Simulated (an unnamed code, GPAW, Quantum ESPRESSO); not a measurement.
# Monolayer T-HfS2: surface electronic structure

Aim: the bands that angle-resolved photoemission would see on monolayer T-HfS2, and the vacuum level.

Calculated with the unnamed code, Quantum ESPRESSO 7.5 and GPAW 26.7.0; DFT, PBE, plane-wave PAW, default files, scalar-relativistic, in the first sound run; inputs show where later runs differ.

### 1. Set-up

The structure is trigonal, space group P-3m1 (No. 164). Conventional cell: a = 3.640 Å, b = 3.640 Å, c = 6.056 Å, α = 90.00°, β = 90.00°, γ = 120.00°. Nearest to Hf lie 6 S at 2.54 Å. Nearest to S lie 3 Hf at 2.54 Å. Farther neighbours and most contacts between anions are not listed.

As a file:

```cif
data_structure
_symmetry_space_group_name_H-M 'P-3m1'
_symmetry_Int_Tables_number 164
_cell_length_a 3.6397
_cell_length_b 3.6397
_cell_length_c 6.0556
_cell_angle_alpha 90.000
_cell_angle_beta 90.000
_cell_angle_gamma 120.000
_cell_volume 69.47
loop_
_atom_site_label
_atom_site_type_symbol
_atom_site_symmetry_multiplicity
_atom_site_Wyckoff_symbol
_atom_site_fract_x
_atom_site_fract_y
_atom_site_fract_z
_atom_site_occupancy
Hf1 Hf 1 a 0.00000 0.00000 0.00000 1
S1 S 2 d 0.33333 0.66667 0.23605 1
```

### 2. The crystal that the slab is cut from

The crystal itself, as given and without relaxation, is the reference for what the surface changes.

Input file input.yaml:

```yaml
crystal:
  lattice:
    - [3.63966418, 0.0, 0.0]
    - [-1.81983209, 3.1520416411, 0.0]
    - [0.0, 0.0, 6.05556247]
  atoms:
    - { symbol: Hf, position: [0.0, 0.0, 0.0] }
    - { symbol: S, position: [0.3333333333, 0.6666666667, 0.23604795] }
    - { symbol: S, position: [0.6666666667, 0.3333333333, 0.76395205] }
kpoints:
  mp_grid: { grid: [12, 12, 6] }
scf:
  occupations: { method: fermi_dirac, width: 0.02 }
  n_extra_bands: 12
hamiltonian:
  xc: pbe
  pseudopotentials: { kind: paw }
output:
  forces: true
  stress: true
  efg: { contact_densities: true }
  dos:
    projected: true
    de: 0.05
    e_range: [-30, 12]
    nscf_kmesh: { grid: [12, 12, 8] }
```

On the command line:

```bash
> dft run input.yaml --threads 4 --pin off --max-ram 12288MiB --backend cpu --events-out ev --progress --plain --runs-dir out
```

Numbers of over 12 decimals in the logs are rounded to 6 here.

Output:

```text
scf.n_extra_bands = 12 over 19 filled bands (N_el = 38.0): the run solves 31 bands
Hf: output.efg is read without spin–orbit coupling, which moves field gradients at and beside such atoms by some per cent and up to a factor of two; PAW files take it under magnetization.noncollinear and magnetization.spin_orbit
Engine: dft, x86_64-unknown-linux-gnu
Pseudopotentials: kind: paw
Pseudopotential: Hf, paw, valence charge 26, recommended cutoff 420 eV (normal), Hf.paw
Pseudopotential: S, paw, valence charge 6, recommended cutoff 420 eV (normal), S.paw
Functional definition: PBE
  parameter kappa = 0.804
  parameter beta = 0.066725
  exchange = pbe_x(kappa = kappa, mu = beta*pi^2/3)
  correlation = pbe_c(beta = beta)
Crystal: 3 atoms, lattice volume = 69.472 Å³
Basis set: ecut = 420 eV, 1317 PW (Γ), exchange–correlation on 50×50×90 points (8 copies of the dense FFT grid, shifted against one another)
Bands: 31, of which v1, the nominal top of the filled ones, is band 19 counted from 1 (18 counted from 0)
Symmetry: 12 space group operations
Space group: P-3m1 (ITA 164), of the structure as read, at distance tolerance 4.1e-5 Å
k-points: 100 of 864
Non-local potential: Hf, projectors of the file, l = 0: 3, l = 1: 2, l = 2: 2, l = 3: 3
Non-local potential: S, projectors of the file, l = 0: 2, l = 1: 2, l = 2: 2
PAW form: soft (Blöchl's): semilocal exchange-correlation on the pseudo side does not see the compensation charge
PAW one-centre angular grid: Hf, 590 points (default); XC on 64 Gauss nodes
PAW one-centre angular grid: S, 110 points (default); XC on 64 Gauss nodes
Initial density: superposition of atomic densities (neutral atoms: chi_scale 0, normalization atom), corrected by the library's trained network
Initial wavefunctions: pseudopotential atomic-orbital guess
Functional: x = pbe(κ = 0.804, μ = 0.219515), c = pbe(β = 0.066725)
SCF iter   1: F=—  HF=-17530.188977 eV  |F-HF|=—  |Δ(HF+E_count)|=         —  Δρ=1.36e-3  dr2=6.12e-4  ethr=1.77e-3  ⟨swp⟩=6.1  Hψ=14030  notcnv=0  defer=68
preconditioner: auto → Resta (q_TF=auto, 2.467 Å⁻¹)  ε∞=3.5  [insulator: Δε(μ)=1.183 eV  Ē_g=15.584 eV  σ=0.020 eV  W_gap=1.00  n_scr=22 (ndim 8)  ℏωp=24.4 eV  f_vac=0.109  D(μ)=0.00/eV (n_scr^D=0)  ε∞_Penn≈3.5]
SCF iter   2: F=—  HF=-17530.188340 eV  |F-HF|=—  |Δ(HF+E_count)|=   6.37e-4  Δρ=8.10e-4  dr2=2.70e-4  ethr=1.61e-6  ⟨swp⟩=2.5  Hψ=6303  notcnv=0  defer=519
SCF iter   3: F=—  HF=-17530.188723 eV  |F-HF|=—  |Δ(HF+E_count)|=   3.83e-4  Δρ=2.99e-4  dr2=1.96e-4  ethr=7.10e-7  ⟨swp⟩=2.0  Hψ=4589  notcnv=0  defer=519
SCF iter   4: F=—  HF=-17530.188674 eV  |F-HF|=—  |Δ(HF+E_count)|=   4.94e-5  Δρ=1.38e-4  dr2=4.16e-5  ethr=5.17e-7  ⟨swp⟩=2.8  Hψ=4104  notcnv=0  defer=519
SCF iter   5: F=—  HF=-17530.188655 eV  |F-HF|=—  |Δ(HF+E_count)|=   1.81e-5  Δρ=1.50e-4  dr2=4.25e-5  ethr=1.10e-7  ⟨swp⟩=3.0  Hψ=4617  notcnv=0  defer=519
SCF iter   6: F=—  HF=-17530.188646 eV  |F-HF|=—  |Δ(HF+E_count)|=   9.13e-6  Δρ=3.99e-5  dr2=2.92e-6  ethr=1.10e-7  ⟨swp⟩=2.1  Hψ=3898  notcnv=0  defer=519
SCF iter   7: F=—  HF=-17530.188647 eV  |F-HF|=—  |Δ(HF+E_count)|=   2.58e-7  Δρ=1.81e-5  dr2=6.44e-7  ethr=7.69e-9  ⟨swp⟩=2.0  Hψ=3023  notcnv=0  defer=519
SCF iter   8: F=-17530.188647 eV  HF=-17530.188647 eV  |F-HF|=1.21e-8  |Δ(HF+E_count)|=   7.94e-8  Δρ=3.48e-6  dr2=2.00e-8  ethr=2.63e-10  ⟨swp⟩=7.8  Hψ=15113  notcnv=0
SCF 1 converged in 8 iterations: F = -17530.188647 eV  dr2 = 2.00e-8
  greatest PAW one-centre occupation: 0.999 electrons in one spin orbital (limit 2), on the Hf atom at site 0 (counted from 0), in its partial waves of l = 0
NSCF: frozen V_eff on 131 k-points
SCF converged after 8 iterations
Free energy (F): -17530.188647 eV
Harris-Foulkes:  -17530.188647 eV  (|F-HF|=1.21e-8)
Internal energy: -17530.188647 eV  (E = F + TS)
E sigma→0 (E₀):  -17530.188647 eV
Fermi energy:    9.017342 eV
--- Per-component energies (eV) ---
  E_band       = -229.885068
  E_kinetic    = 634.539200
  E_local      = -8468.120538  (includes V_loc(G=0)·N_el)
  E_nonlocal   = -1186.849093
  E_hartree    = 3908.138260
  E_xc         = -494.157623
  E_vxc        = -440.854629  (∫ρ·V_xc dr)
  E_paw        = -8127.434421  (= ΣΔE_a)
  E_vpaw       = 1415.132691  (= ΣTr[D̂ρ^β])
  E_aug_tail   = 0.000002  (compensation charges beyond the density's cutoff)
  E_ewald      = -3796.304433
  E_smearing   = -0.000000  (= −TS)
  E_closure    = -0.000000  (closes the sum)
  Σ components = -17530.188647   (vs F -17530.188647, Δ=0.00e0)
--- Forces (eV/Å), atoms counted from 1 ---
  atom   1  Hf     0.00000000     0.00000000     0.00000000
  atom   2  S      0.00000000    -0.00000000     0.21810014
  atom   3  S     -0.00000000     0.00000000    -0.21810014
  max |Σ_I F_I| component: 2.78e-17 eV/Å
--- Stress (GPa, compression-positive) ---
        1.551637      -0.000000       0.000000
        0.000000       1.551637       0.000000
        0.000000       0.000000       2.433206
  P = ⅓ Tr σ = 1.8455 GPa (18.455 kbar)
--- PAW observables at the nuclei: V_zz in 10²¹ V/m², potentials from the cell's mean, atoms counted from 1 ---
  atom   1  Hf V_zz =    -1.515400   η = 0.0000   by run symmetry: allowed
            electrostatic potential = -14172.309693 V   contact ρ = 7528586.923656 e/Å³
  atom   2  S  V_zz =    -0.617365   η = 0.0000   by run symmetry: allowed
            electrostatic potential = -1635.156217 V   contact ρ = 19767.530199 e/Å³
  atom   3  S  V_zz =    -0.617365   η = 0.0000   by run symmetry: allowed
            electrostatic potential = -1635.156217 V   contact ρ = 19767.530199 e/Å³
--- Band table (eV; the first three rows and the last of 100) ---
  k-point 0: bands = [... 15 lower, 5.6554, 8.3608, 8.3840, 8.3840, 10.4409, 10.4409, 11.1250, 13.9351, ... 8 higher]
  k-point 1: bands = [... 15 lower, 5.6618, 7.9848, 8.3616, 8.3616, 10.4335, 10.4335, 11.2267, 14.0701, ... 8 higher]
  k-point 2: bands = [... 15 lower, 5.6746, 7.2477, 8.3173, 8.3173, 10.4186, 10.4186, 11.3437, 14.2265, ... 8 higher]
  k-point 99: bands = [... 15 lower, 4.8177, 6.3912, 6.6577, 6.6577, 11.2051, 11.8753, 11.8753, 14.6459, ... 8 higher]
```

Wall time 5.8 s (4 threads of Intel Xeon Platinum 8488C (Sapphire Rapids), shared host); peak memory 0.6 GiB.

Reading the cycles: dr2 is the Hartree energy of the density residual (eV), the measure of convergence; HF is the Harris–Foulkes estimate of the energy, which meets the free energy F at convergence.

Numbers from this step:

| Property | Result |
| --- | --- |
| free energy | -17530.1886 eV |
| Fermi energy | 9.017 eV |
| symmetry operations | 12 |
| pressure | 1.845 GPa |
| gap on the k-mesh | 1.190 eV |
| zero of energy | valence-band maximum |
| share of occupied states in no projected shell | 0.0047 of the occupied states in the window |

Recipe: projected DOS times atomic cross section and asymmetry factor (unpolarised light, 54.7° from the beam), occupied states only, Fermi edge at 300 K, a Lorentzian width of 0.2 eV growing by 0.05 eV per eV of binding energy, and a resolution of 0.45 eV. Curves are cut 10 eV under the photon energy, above any shell that the free atom's threshold puts out of reach, or at the lower edge of the window: 10.3 eV at 21.2 eV, 14.5 eV at 100 eV, 14.5 eV at 1486.7 eV and 14.5 eV at 8047.8 eV. Matrix elements of the solid and inelastic losses aren't modelled, nor non-dipole terms, which matter above 3 keV.

How the area divides among the shells (%):

```
shell  21.2 eV  100 eV  1486.7 eV  8047.8 eV
Hf 6s      0.0     0.1        0.1        2.2
Hf 5d     50.2     1.7        2.4       12.4
Hf 4f      0.0    76.5       92.3       62.8
 S 3s      0.0     5.6        3.1       19.4
 S 3p     49.5    16.2        2.1        2.9
```

### 3. Relaxing the atoms

System of this step: HfS2. The cell holds 3 atoms: 2 S and 1 Hf. Cell: a = 3.640 Å, b = 3.640 Å, c = 17.859 Å, α = 90.0°, β = 90.0°, γ = 120.0°. It derives from HfS2. How the cell was made: sheets cut from a layered crystal; 1 sheet. Regions: L1, 1 atom (1 S); L2, 1 atom (1 Hf); L3, 1 atom (1 S). Vacuum lies along c.

Levels and vacuum steps follow bond lengths, so the atoms are relaxed first. A dispersion term is on.

Input file input.yaml:

```yaml
crystal:
  lattice:
    - [3.63966418, 0.0, 0.0]
    - [-1.81983209, 3.152041641, 0.0]
    - [0.0, 0.0, 17.8588062143]
  atoms:
    - { symbol: S, position: [0.333333333, 0.666666667, 0.580039119] }
    - { symbol: Hf, position: [0.0, 0.0, 0.5] }
    - { symbol: S, position: [0.666666667, 0.333333333, 0.419960881] }
kpoints:
  mp_grid: { grid: [6, 6, 1] }
scf:
  occupations: { method: fermi_dirac, width: 0.02 }
  n_extra_bands: 8
hamiltonian:
  xc: pbe
  pseudopotentials: { kind: paw }
  dispersion: d3bj
output:
  forces: true
  write_potential: true
  volumetric_format: []
relax:
  f_tol: 0.03
  max_steps: 45
```

Output:

```text
[...]
Crystal: 3 atoms, lattice volume = 204.883 Å³
Basis set: ecut = 420 eV, 3923 PW (Γ), exchange–correlation on 50×50×240 points (8 copies of the dense FFT grid, shifted against one another)
Bands: 27, of which v1, the nominal top of the filled ones, is band 19 counted from 1 (18 counted from 0)
Symmetry: 12 space group operations
[...]
k-points: 7 of 36
[...]
SCF iter   1: F=—  HF=-17530.869380 eV  |F-HF|=—  |Δ(HF+E_count)|=         —  Δρ=8.57e-4  dr2=2.19e-3  ethr=1.77e-3  ⟨swp⟩=8.1  Hψ=981  notcnv=0
[...]
SCF iter   6: F=-17530.870302 eV  HF=-17530.870302 eV  |F-HF|=3.50e-7  |Δ(HF+E_count)|=   2.13e-7  Δρ=9.43e-6  dr2=1.31e-7  ethr=4.60e-9  ⟨swp⟩=8.9  Hψ=1442  notcnv=0
SCF 1 converged in 6 iterations: F = -17530.870302 eV  dr2 = 1.31e-7
[...]
relax step   1: F+E_penalty+E_count = -17530.87030213 eV  Δ(F+E_penalty+E_count) = +0.000e0 eV  max|allowed force component| = 1.873e-1 eV/Å  Δτ_max = 0.0000 Å  (6 SCF iters, dr2 threshold 2.25e-5 eV, accepted)
[...]
iter 1 solved again at ethr=2.58e-5 eV; its pass at ethr=3.10e-3 eV (dr2=9.81e-3 eV) is discarded
[...]
SCF iter   5: F=-17530.869688 eV  HF=-17530.869688 eV  |F-HF|=1.17e-7  |Δ(HF+E_count)|=   3.04e-6  Δρ=2.49e-5  dr2=1.21e-6  ethr=5.77e-9  ⟨swp⟩=11.6  Hψ=1671  notcnv=0
SCF 2 converged in 5 iterations: F = -17530.869688 eV  dr2 = 1.21e-6
relax step   2: F+E_penalty+E_count = -17530.86968837 eV  Δ(F+E_penalty+E_count) = +6.138e-4 eV  max|allowed force component| = 2.043e-1 eV/Å  Δτ_max = 0.0330 Å  (5 SCF iters, dr2 threshold 2.19e-6 eV, rejected (line search))
SCF iter   1: F=—  HF=-17530.873829 eV  |F-HF|=—  |Δ(HF+E_count)|=         —  Δρ=5.90e-4  dr2=2.72e-3  ethr=7.41e-5  ⟨swp⟩=3.3  Hψ=417  notcnv=0  defer=21
[...]
SCF iter   6: F=-17530.873228 eV  HF=-17530.873228 eV  |F-HF|=6.96e-9  |Δ(HF+E_count)|=   5.79e-8  Δρ=3.08e-6  dr2=1.65e-8  ethr=2.63e-10  ⟨swp⟩=9.9  Hψ=1239  notcnv=0
SCF 3 converged in 6 iterations: F = -17530.873228 eV  dr2 = 1.65e-8
relax step   3: F+E_penalty+E_count = -17530.87322766 eV  Δ(F+E_penalty+E_count) = -2.926e-3 eV  max|allowed force component| = 4.142e-3 eV/Å  Δτ_max = 0.0153 Å  (6 SCF iters, accepted)
NSCF: frozen V_eff on 7 k-points
the band table was solved once a step of the walk had ended and its energy, with any forces and stress, was formed, with the checks that follow a solve (1249 applications of the Hamiltonian). They found nothing against the state; the energy, forces and stress were not computed again (output.eigenvalues in the input reference)
SCF converged after 6 iterations
Free energy (F): -17530.873228 eV
[...]
Internal energy: -17530.873228 eV  (E = F + TS)
E sigma→0 (E₀):  -17530.873228 eV
Fermi energy:    -0.739071 eV
[...]
--- Forces (eV/Å), atoms counted from 1 ---
  atom   1  S     -0.00000000    -0.00000000     0.00414242
  atom   2  Hf     0.00000000     0.00000000     0.00000000
  atom   3  S      0.00000000     0.00000000    -0.00414242
  max |Σ_I F_I| component: 0.00e0 eV/Å
--- Band table (eV; the first three rows and the last of 7) ---
  k-point 0: bands = [... 15 lower, -4.0021, -2.2312, -1.3755, -1.3755, 0.6852, 0.6852, 1.4350, 3.9381, ... 4 higher]
  k-point 1: bands = [... 15 lower, -3.8546, -2.8718, -1.9552, -1.8397, 0.5635, 1.4526, 1.9527, 3.5184, ... 4 higher]
  k-point 2: bands = [... 15 lower, -3.8630, -3.7252, -2.4167, -2.2288, 0.0803, 2.3501, 2.5954, 4.3308, ... 4 higher]
  k-point 6: bands = [... 15 lower, -4.7865, -3.2143, -3.2143, -3.1396, 1.4073, 2.2551, 2.2551, 4.5485, ... 4 higher]
--- Relaxed structure (3 steps of the walk, 2 accepted, 0 SCFs on fresh bases) ---
  F+E_penalty+E_count = -17530.87322766 eV   max|allowed force component| = 4.142e-3 eV/Å
  atoms:
    - { symbol: S, position: [0.333333, 0.666667, 0.580897] }
    - { symbol: Hf, position: [0, 0, 0.5] }
    - { symbol: S, position: [0.666667, 0.333333, 0.419103] }
```

Run time: 1.8 s. Hardware: 4 threads; peak memory 0.54 GiB; 5.6 s of CPU time.

Step by step:

```
step  energy less that of the first step (eV)  largest force component (eV/Å)
   1                                   0.0000                          0.1873
   2                                   0.0006                          0.2043
   3                                  -0.0029                          0.0041
```

Relaxation step 2 was tried and not accepted.

Forces are held to the 12 operations that the run works with; a distortion that breaks them can't arise in this run.

The atoms that moved most (Å):

```
atom     dx     dy      dz  length
  S1  0.000  0.000   0.015   0.015
  S3  0.000  0.000  -0.015   0.015
```

Final coordinates:

```cif
data_structure
_symmetry_space_group_name_H-M 'P 1'
_symmetry_Int_Tables_number 1
_cell_length_a 3.6397
_cell_length_b 3.6397
_cell_length_c 17.8588
_cell_angle_alpha 90.000
_cell_angle_beta 90.000
_cell_angle_gamma 120.000
_cell_volume 204.88
loop_
_atom_site_label
_atom_site_type_symbol
_atom_site_fract_x
_atom_site_fract_y
_atom_site_fract_z
_atom_site_occupancy
S1 S 0.33333 0.66667 0.58090 1
Hf2 Hf 0.00000 0.00000 0.50000 1
S3 S 0.66667 0.33333 0.41910 1
```

A gap read on the k-mesh alone can miss the band edges.

This step gave:

| Item | Value |
| --- | --- |
| free energy | -17530.8732 eV |
| Fermi energy | -0.7391 eV |
| gap on the k-mesh | 1.281 eV |
| ionisation potential, upper face | 6.380 eV |
| upper vacuum level less the lowest empty level (Kohn–Sham affinity) | 5.099 eV |
| ionisation potential, lower face | 6.380 eV |

The relaxation ends 1.0 meV an atom lower, with a largest force component of 0.0041 eV/Å.

### 4. Bands by layer

The main run: bands along the zone's path, the projected DOS and the planar potential.

Input file input.yaml:

```yaml
crystal:
  lattice:
    - [3.6396641799, 0.0, 0.0]
    - [-1.81983209, 3.1520416411, 0.0]
    - [0.0, 0.0, 17.8588062143]
  atoms:
    - { symbol: S, position: [0.3333333333, 0.6666666667, 0.5808966351] }
    - { symbol: Hf, position: [0.0, 0.0, 0.5] }
    - { symbol: S, position: [0.6666666667, 0.3333333333, 0.4191033649] }
kpoints:
  mp_grid: { grid: [12, 12, 1] }
scf:
  occupations: { method: fermi_dirac, width: 0.02 }
  n_extra_bands: 8
hamiltonian:
  xc: pbe
  pseudopotentials: { kind: paw }
output:
  forces: true
  write_potential: true
  volumetric_format: []
  efg: { contact_densities: true }
  dos:
    projected: true
    de: 0.05
    e_range: [-30, 12]
    method: { smearing: { sigma: 0.12, scheme: gaussian } }
  eigenstates:
    kpoints:
      - [0.33333333, 0.33333333, 0.0]
      - [0.31666667, 0.31666667, 0.0]
      - [0.3, 0.3, 0.0]
      - [0.28333333, 0.28333333, 0.0]
      - [0.26666667, 0.26666667, 0.0]
      - [0.25, 0.25, 0.0]
      # [... 40 more points ...]
      - [0.36666667, 0.26666667, 0.0]
      - [0.35, 0.3, 0.0]
    e_range: [-8.0, 6.0]
    unfold:
      supercell_matrix: [[1, 0, 0], [0, 1, 0], [0, 0, 1]]
      layers:
        axis: 3
        edges: [0.195124, 0.439328, 0.466403, 0.533597, 0.560672, 0.804875]
```

Output:

```text
[...]
Crystal: 3 atoms, lattice volume = 204.883 Å³
Basis set: ecut = 420 eV, 3923 PW (Γ), exchange–correlation on 50×50×240 points (8 copies of the dense FFT grid, shifted against one another)
Bands: 27, of which v1, the nominal top of the filled ones, is band 19 counted from 1 (18 counted from 0)
Symmetry: 12 space group operations
[...]
k-points: 19 of 144
[...]
SCF iter   1: F=—  HF=-17530.204325 eV  |F-HF|=—  |Δ(HF+E_count)|=         —  Δρ=9.50e-4  dr2=2.53e-3  ethr=1.77e-3  ⟨swp⟩=8.3  Hψ=2732  notcnv=0  defer=1
[...]
SCF iter   8: F=-17530.204323 eV  HF=-17530.204323 eV  |F-HF|=4.91e-10  |Δ(HF+E_count)|=   3.34e-8  Δρ=1.80e-7  dr2=5.13e-11  ethr=1.37e-11  ⟨swp⟩=10.5  Hψ=3322  notcnv=0
SCF 1 converged in 8 iterations: F = -17530.204323 eV  dr2 = 5.13e-11
[...]
SCF converged after 8 iterations
an eigenvalue changed by more than its tolerance at an iteration that met the thresholds in force, so the SCF went on 1 time: the last check found none over its tolerance
Free energy (F): -17530.204323 eV
[...]
Internal energy: -17530.204323 eV  (E = F + TS)
E sigma→0 (E₀):  -17530.204323 eV
Fermi energy:    -0.742289 eV
[...]
--- Forces (eV/Å), atoms counted from 1 ---
  atom   1  S     -0.00000000     0.00000000     0.08439163
  atom   2  Hf    -0.00000000     0.00000000     0.00000000
  atom   3  S      0.00000000    -0.00000000    -0.08439163
  max |Σ_I F_I| component: 2.78e-17 eV/Å
[...]
atom   1  S  V_zz =    -0.646666   η = 0.0000   by run symmetry: allowed
            electrostatic potential = -1625.013016 V   contact ρ = 19767.577194 e/Å³
  atom   2  Hf V_zz =    -1.941682   η = 0.0000   by run symmetry: allowed
            electrostatic potential = -14162.131736 V   contact ρ = 7528586.642844 e/Å³
  atom   3  S  V_zz =    -0.646666   η = 0.0000   by run symmetry: allowed
            electrostatic potential = -1625.013016 V   contact ρ = 19767.577194 e/Å³
--- Band table (eV; the first three rows and the last of 19) ---
  k-point 0: bands = [... 15 lower, -4.0035, -2.2347, -1.3801, -1.3801, 0.6888, 0.6888, 1.4387, 3.9370, ... 4 higher]
  k-point 1: bands = [... 15 lower, -3.9610, -2.0709, -1.8845, -1.5789, 0.7172, 0.9390, 1.5958, 3.8805, ... 4 higher]
  k-point 2: bands = [... 15 lower, -3.8562, -2.8746, -1.9585, -1.8434, 0.5663, 1.4552, 1.9556, 3.5192, ... 4 higher]
  k-point 18: bands = [... 15 lower, -4.7886, -3.2166, -3.2166, -3.1428, 1.4118, 2.2571, 2.2571, 4.5505, ... 4 higher]
```

The job ended after 3.9 s (4 threads; peak memory 0.66 GiB).

Numbers from this step:

```yaml
free_energy: -17530.2043 eV
fermi_energy: -0.7423 eV
gap_on_the_k_mesh: 1.288 eV
share_of_occupied_states_in_no_projected_shell: 0.0049 of the occupied states in the window
ionisation_potential_upper_face: 6.384 eV
upper_vacuum_level_less_the_lowest_empty_level_kohn_sham_affinity: 5.096 eV
ionisation_potential_lower_face: 6.384 eV
```

(Continued in part 2 of 8.)

[Logs are printed without paths, hosts, clocks, repeated set-up lines and the standing remarks that a program may print on its own settings, such as how far it seeks lower states.]

[Hosts, paths, dates, database ids (printed as entryN), source tags and the programs' standing remarks are cut or masked in the printed files.]

[Maps of the electrostatic potential energy from the unnamed code leave out the sawtooth potential of an applied field or a dipole correction, so their vacuum need not be flat; work functions include it.]
